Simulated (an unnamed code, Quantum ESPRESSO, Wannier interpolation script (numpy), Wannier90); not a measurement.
# AlFe3: anomalous Hall and Nernst conductivities from Wannier functions, part 2 of 4

How large a transverse current does the Berry curvature of AlFe3 drive, and how does it follow the filling?

Quantum ESPRESSO and Wannier90; PBE, plane waves, spinors with spin–orbit coupling; Wannier interpolation.

So far. Step 2 (Self-consistent run): The run ends ferromagnetic, in the typed pattern.

### 7. Check of the interpolation

Level of this step: PBE plane-wave DFT on spinors with spin-orbit coupling, PseudoDojo norm-conserving fully relativistic potentials; Wannier interpolation (Wannier90).

Before any sum the model is held against the path.

w.win

```
(the same file with)
geninterp = true
```

Launch:

```bash
> OMP_NUM_THREADS=1 postw90.x w > geninterp.out
```

The program printed:

```text
[excerpt: banners, tables of k-points and intermediate centres left out]
                                    SYSTEM
                                    ------
                              Lattice Vectors (Ang)
                    a_1     0.000000   2.887142   2.887142
                    a_2     2.887142   0.000000   2.887142
                    a_3     2.887142   2.887142   0.000000
                   Unit Cell Volume:      48.13207  (Ang^3)
                        Reciprocal-Space Vectors (Ang^-1)
                    b_1    -1.088132   1.088132   1.088132
                    b_2     1.088132  -1.088132   1.088132
                    b_3     1.088132   1.088132  -1.088132
 *----------------------------------------------------------------------------*
 |   Site       Fractional Coordinate          Cartesian Coordinate (Ang)     |
 +----------------------------------------------------------------------------+
 | al   1   0.00000   0.00000   0.00000   |    0.00000   0.00000   0.00000    |
 | fe   1   0.50000   0.50000   0.50000   |    2.88714   2.88714   2.88714    |
 | fe   2   0.25000   0.25000   0.25000   |    1.44357   1.44357   1.44357    |
 | fe   3   0.75000   0.75000   0.75000   |    4.33071   4.33071   4.33071    |
 *----------------------------------------------------------------------------*
 *-------------------------------- POSTW90 -----------------------------------*
 |  Number of Wannier Functions               :                62             |
 |  Number of electrons per state             :                 1             |
 |  Scissor shift applied to conduction bands :             0.000             |
 |  Number of valence bands                   :       not defined             |
 |  Fermi energy (eV)                         :             0.000             |
[... cut ...]
 |  Global interpolation k-points defined     :                 F             |
 *----------------------------------------------------------------------------*
 *----------------------------------------------------------------------------*
 *------------------------Generic Band Interpolation--------------------------*
 |  Compute Properties at given k-points      :                 T             |
 |  Calculate band gradients                  :                 F             |
 |  Write data into a single file             :                 T             |
 *----------------------------------------------------------------------------*
 *---------------------------------- K-MESH ----------------------------------*
 +----------------------------------------------------------------------------+
 |                    Distance to Nearest-Neighbour Shells                    |
 |                    ------------------------------------                    |
 |          Shell             Distance (Ang^-1)          Multiplicity         |
 |          -----             -----------------          ------------         |
 +----------------------------------------------------------------------------+
 | The b-vectors are chosen automatically                                     |
 | The following shells are used:                       1                     |
 +----------------------------------------------------------------------------+
 |                        Shell   # Nearest-Neighbours                        |
 |                        -----   --------------------                        |
 |                          1               8                                 |
 +----------------------------------------------------------------------------+
 | Completeness relation is fully satisfied [Eq. (B1), PRB 56, 12847 (1997)]  |
 +----------------------------------------------------------------------------+
 |                  b_k Vectors (Ang^-1) and Weights (Ang^2)                  |
 |                  ----------------------------------------                  |
 |            No.         b_k(x)      b_k(y)      b_k(z)        w_b           |
 |            ---        --------------------------------     --------        |
 +----------------------------------------------------------------------------+
 |                           b_k Directions (Ang^-1)                          |
 |                           -----------------------                          |
 |            No.           x           y           z                         |
 |            ---        --------------------------------                     |
 +----------------------------------------------------------------------------+
 Reading restart information from file w.chk :
 written on   at 21:26:56 ... done
 *---------------------------------------------------------------------------*
 |                      Generic Band Interpolation routines                  |
 *---------------------------------------------------------------------------*
 |                                All done.                                  |
 *---------------------------------------------------------------------------*
 *===========================================================================*
 *===========================================================================*
 All done: postw90 exiting
```

Wannier model against the run's bands. Electronic bands along the path, in eV, zero at the Fermi level; # counts the bands kept:

| point | #24 | #25 | #26 | #27 | #28 | #29 | #30 | #31 |
| --- | --- | --- | --- | --- | --- | --- | --- | --- |
| Γ | -0.88 | 0.94 | 0.96 | 0.99 | 1.66 | 1.66 | 1.78 | 1.78 |
| halfway | -0.85 | 0.30 | 0.30 | 0.68 | 1.30 | 1.59 | 1.64 | 1.83 |
| X | -0.91 | -0.72 | -0.72 | -0.21 | 0.01 | 0.02 | 0.45 | 0.93 |
| halfway | -0.72 | -0.67 | -0.28 | -0.20 | -0.13 | -0.06 | 0.72 | 0.74 |
| U | -0.66 | -0.57 | -0.45 | -0.15 | -0.04 | 0.37 | 0.57 | 1.16 |
| halfway | -0.53 | -0.41 | -0.36 | -0.32 | 0.28 | 0.29 | 0.32 | 1.28 |
| K | -0.66 | -0.57 | -0.45 | -0.15 | -0.04 | 0.37 | 0.57 | 1.14 |
| halfway | -0.70 | 0.08 | 0.36 | 0.49 | 1.52 | 1.52 | 1.58 | 1.59 |
| Γ | -0.88 | 0.94 | 0.96 | 0.99 | 1.66 | 1.66 | 1.78 | 1.78 |
| halfway | -0.82 | 0.41 | 0.48 | 0.49 | 1.41 | 1.60 | 1.61 | 1.72 |
| L | -0.92 | -0.48 | -0.25 | -0.07 | -0.05 | 1.40 | 1.40 | 1.68 |

The same for DFT:

| point | #24 | #25 | #26 | #27 | #28 | #29 | #30 | #31 |
| --- | --- | --- | --- | --- | --- | --- | --- | --- |
| Γ | -0.88 | 0.94 | 0.96 | 0.99 | 1.66 | 1.66 | 1.78 | 1.78 |
| X | -0.91 | -0.72 | -0.72 | -0.21 | 0.01 | 0.02 | 0.45 | 0.93 |
| U | -0.66 | -0.57 | -0.45 | -0.16 | -0.07 | 0.36 | 0.68 | 1.16 |
| K | -0.67 | -0.57 | -0.45 | -0.16 | -0.06 | 0.36 | 0.68 | 1.14 |
| Γ | -0.88 | 0.94 | 0.96 | 0.99 | 1.66 | 1.66 | 1.78 | 1.78 |
| L | -0.92 | -0.48 | -0.25 | -0.07 | -0.05 | 1.40 | 1.40 | 1.68 |

This step gave:

| Item | Value |
| --- | --- |
| miss along the path near the Fermi energy, r.m.s. | 0.012 eV |
| miss along the path near the Fermi energy, largest | 0.1037 eV |

### 8. Hall conductivity by postw90

postw90 sums the same curvature point by point at zero temperature, here on a coarse mesh as a check of size and sign.

w.win

```
(the same file with)
berry = true
berry_task = ahc
berry_kmesh = 24 24 24
berry_curv_adpt_kmesh = 3
berry_curv_adpt_kmesh_thresh = 100
fermi_energy_min = 14.8445
fermi_energy_max = 16.8445
fermi_energy_step = 0.1
```

Launch:

```bash
> OMP_NUM_THREADS=1 mpirun -n 16 postw90.x w > ahc.out
```

The program printed:

```text
[excerpt: banners, tables of k-points and intermediate centres left out]
                                    SYSTEM
                                    ------
                              Lattice Vectors (Ang)
                    a_1     0.000000   2.887142   2.887142
                    a_2     2.887142   0.000000   2.887142
                    a_3     2.887142   2.887142   0.000000
                   Unit Cell Volume:      48.13207  (Ang^3)
                        Reciprocal-Space Vectors (Ang^-1)
                    b_1    -1.088132   1.088132   1.088132
                    b_2     1.088132  -1.088132   1.088132
                    b_3     1.088132   1.088132  -1.088132
 *----------------------------------------------------------------------------*
 |   Site       Fractional Coordinate          Cartesian Coordinate (Ang)     |
 +----------------------------------------------------------------------------+
 | al   1   0.00000   0.00000   0.00000   |    0.00000   0.00000   0.00000    |
 | fe   1   0.50000   0.50000   0.50000   |    2.88714   2.88714   2.88714    |
 | fe   2   0.25000   0.25000   0.25000   |    1.44357   1.44357   1.44357    |
 | fe   3   0.75000   0.75000   0.75000   |    4.33071   4.33071   4.33071    |
 *----------------------------------------------------------------------------*
 *-------------------------------- POSTW90 -----------------------------------*
 |  Number of Wannier Functions               :                62             |
 |  Number of electrons per state             :                 1             |
 |  Scissor shift applied to conduction bands :             0.000             |
 |  Number of valence bands                   :       not defined             |
 |  Fermi energy     :      21 steps from   14.845 to   16.845 eV             |
[... cut ...]
 ==========    -9.1651    -9.1651  -918.6712
 Fermi energy (ev):   15.8445
  Points triggering refinement:   22( 0.16%)
 AHC (S/cm)       x          y          z
 ==========    -1.9098    -1.9098  -250.9027
 Fermi energy (ev):   15.9445
  Points triggering refinement:   40( 0.29%)
 AHC (S/cm)       x          y          z
 ==========    -0.7576    -0.7576  -126.0914
 Fermi energy (ev):   16.0445
  Points triggering refinement:   32( 0.23%)
 AHC (S/cm)       x          y          z
 ==========     1.2138     1.2138   -56.4019
 Fermi energy (ev):   16.1445
  Points triggering refinement:   28( 0.20%)
 AHC (S/cm)       x          y          z
 ==========    -5.2487    -5.2487   -58.9938
 Fermi energy (ev):   16.2445
  Points triggering refinement:   22( 0.16%)
 AHC (S/cm)       x          y          z
 ==========    -1.8403    -1.8403   -57.1277
 Fermi energy (ev):   16.3445
  Points triggering refinement:    6( 0.04%)
 AHC (S/cm)       x          y          z
 ==========    -1.0180    -1.0180   -77.3820
 Fermi energy (ev):   16.4445
  Points triggering refinement:   24( 0.17%)
 AHC (S/cm)       x          y          z
 ==========    -1.6777    -1.6777  -151.3755
 Fermi energy (ev):   16.5445
  Points triggering refinement:   32( 0.23%)
 AHC (S/cm)       x          y          z
 ==========    -2.4063    -2.4063   -22.3916
 Fermi energy (ev):   16.6445
  Points triggering refinement:   16( 0.12%)
 AHC (S/cm)       x          y          z
 ==========    -1.3593    -1.3593   -12.9449
 Fermi energy (ev):   16.7445
  Points triggering refinement:   16( 0.12%)
 AHC (S/cm)       x          y          z
 ==========    -0.9704    -0.9704   -48.3977
 Fermi energy (ev):   16.8445
  Points triggering refinement:   24( 0.17%)
 AHC (S/cm)       x          y          z
 ==========    -0.7686    -0.7686   -76.4192
 *===========================================================================*
 *===========================================================================*
 All done: postw90 exiting
```

T = 0 K, mesh [24, 24, 24]. Anomalous Hall conductivity against shift of the Fermi energy, zero at the Fermi energy typed for the model:

| shift of the Fermi energy (eV) | yz = zx (S/cm) | xy (S/cm) |
| --- | --- | --- |
| -1.000 | 1.9 | -2.5 |
| -0.900 | 2.8 | -156 |
| -0.800 | 3 | -467 |
| -0.700 | 11.2 | -808 |
| -0.600 | 18.7 | -1270 |
| -0.500 | 5.5 | -761 |
| -0.400 | 12.7 | -784 |
| -0.300 | -6.1 | -349 |
| -0.200 | -1.8 | -360 |
| -0.100 | -9.2 | -919 |
| 0.000 | -1.9 | -251 |
| 0.100 | -0.8 | -126 |
| 0.200 | 1.2 | -56.4 |
| 0.300 | -5.2 | -59 |
| 0.400 | -1.8 | -57.1 |
| 0.500 | -1 | -77.4 |
| 0.600 | -1.7 | -151 |
| 0.700 | -2.4 | -22.4 |
| 0.800 | -1.4 | -12.9 |
| 0.900 | -1 | -48.4 |
| 1.000 | -0.8 | -76.4 |

The scan is centred on the Fermi energy typed for the model. At zero temperature and on this coarse mesh it is a rough check: at zero shift it gives (-2, -2, -251) S/cm, and the dense sum at 300 K, made further on, gives (0, 0, -651) at a Fermi energy moved by -29 meV. The two lie far apart, so the check confirms nothing.

[end of part 2 of 4]

[Logs and program files are shortened in this print: banners, set-up blocks, solver, clock and traceback lines can be left out without a mark of their own.]

[Logs are printed without paths, hosts, clocks, repeated set-up lines and the standing remarks that a program may print on its own settings, such as how far it seeks lower states.]

[Hosts, paths, dates, database ids (printed as entryN), source tags and the programs' standing remarks are cut or masked in the printed files.]

[Where a cell is said to come from a database of computed structures, the database is the Materials Project.]

[Lattice constants of own cells that a recipe calls measured were typed without a cited source.]

[This study's Quantum ESPRESSO runs used version 7.5.]
